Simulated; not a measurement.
# GaAs (F-43m): stress along the axis against strain, fitted and tested on a withheld row

System: GaAs (F-43m), 1 Ga and 1 As in the cell. From the study “GaAs (F-43m): modes against uniaxial strain along [110]”.

Method: DFT LDA, scalar-relativistic, plane waves, PAW; PAW set soft_1. Settings shared by all rows: cutoff 420 eV. The PAW files were made for PBE; the program adapts parts of them to the functional of the run, but their partial waves stay those of PBE, an approximation that was not tested in this session. Only the zone centre was solved, so an instability at another wavevector cannot show here.

Stress is positive in compression; energies are extrapolated to zero smearing, and E0 is that at rest; the edges not held and the atoms are relaxed in each cell.

The table, with one value held back:

```csv
strain (%),stress along the axis (GPa)
-4,5.281
-3,3.865
-2,2.514
-1,1.227
0,0.002
1,-1.162
2,-2.264
3,?
4,-4.289
```

Q: Choose a law, fit it, and give the withheld stress along the axis (strain = 3 %).

**Law.** Hooke's law makes the stress proportional to the strain at first, and higher-order elasticity bends the line, so a cubic is fitted; stress is positive in compression. In symbols, σ = c0 + c1 x + c2 x² + c3 x³, x in %, with stress along the axis in GPa.

**Fit.** Least squares on 8 rows gives c0 = 0.0016036, c1 = -1.19398, c2 = 0.030891 and c3 = -1.4075e-4.

| strain (%) | computed | fit | computed − fit |
| --- | --- | --- | --- |
| -4 | 5.281 | 5.2808 | 0.0002 |
| -3 | 3.865 | 3.8654 | -0.0004 |
| -2 | 2.514 | 2.5143 | -0.0003 |
| -1 | 1.227 | 1.2266 | 0.0004 |
| 0 | 0.002 | 0.0016 | 0.0004 |
| 1 | -1.162 | -1.1616 | -0.0004 |
| 2 | -2.264 | -2.2639 | -0.0001 |
| 4 | -4.289 | -4.2891 | 0.0001 |

The slope at zero strain gives a Young’s modulus of −100 c1 = 119 GPa along [110].

**Prediction.** At strain = 3 % the law predicts -3.3061 GPa. The computed value is -3.307 GPa, 0.0009 below the prediction (under 0.1 % of it). The row lies between fitted rows, so this is an interpolation. The miss is 3 times the rms residual of the fit, 0.0003.

Measured cost of this study's runs, whether or not they are used above (LDA, GaAs, 2 atoms, cutoff 420 eV), all on 4 threads of AMD EPYC 7R43 (Zen 3), shared host:

| run | k-mesh | runs | wall time |
| --- | --- | --- | --- |
| cell relaxation | 12×12×12 | 1 | 9.3 s |
| cell relaxation | 20×20×20 | 9 | 24 s to 2.2 min each |
| DFPT phonons | 20×20×20 | 9 | 3.8 to 5.1 min each |

[Logs are printed without paths, hosts, clocks, repeated set-up lines and the standing remarks that a program may print on its own settings, such as how far it seeks lower states.]

[Hosts, paths, dates, database ids (printed as entryN), source tags and the programs' standing remarks are cut or masked in the printed files.]
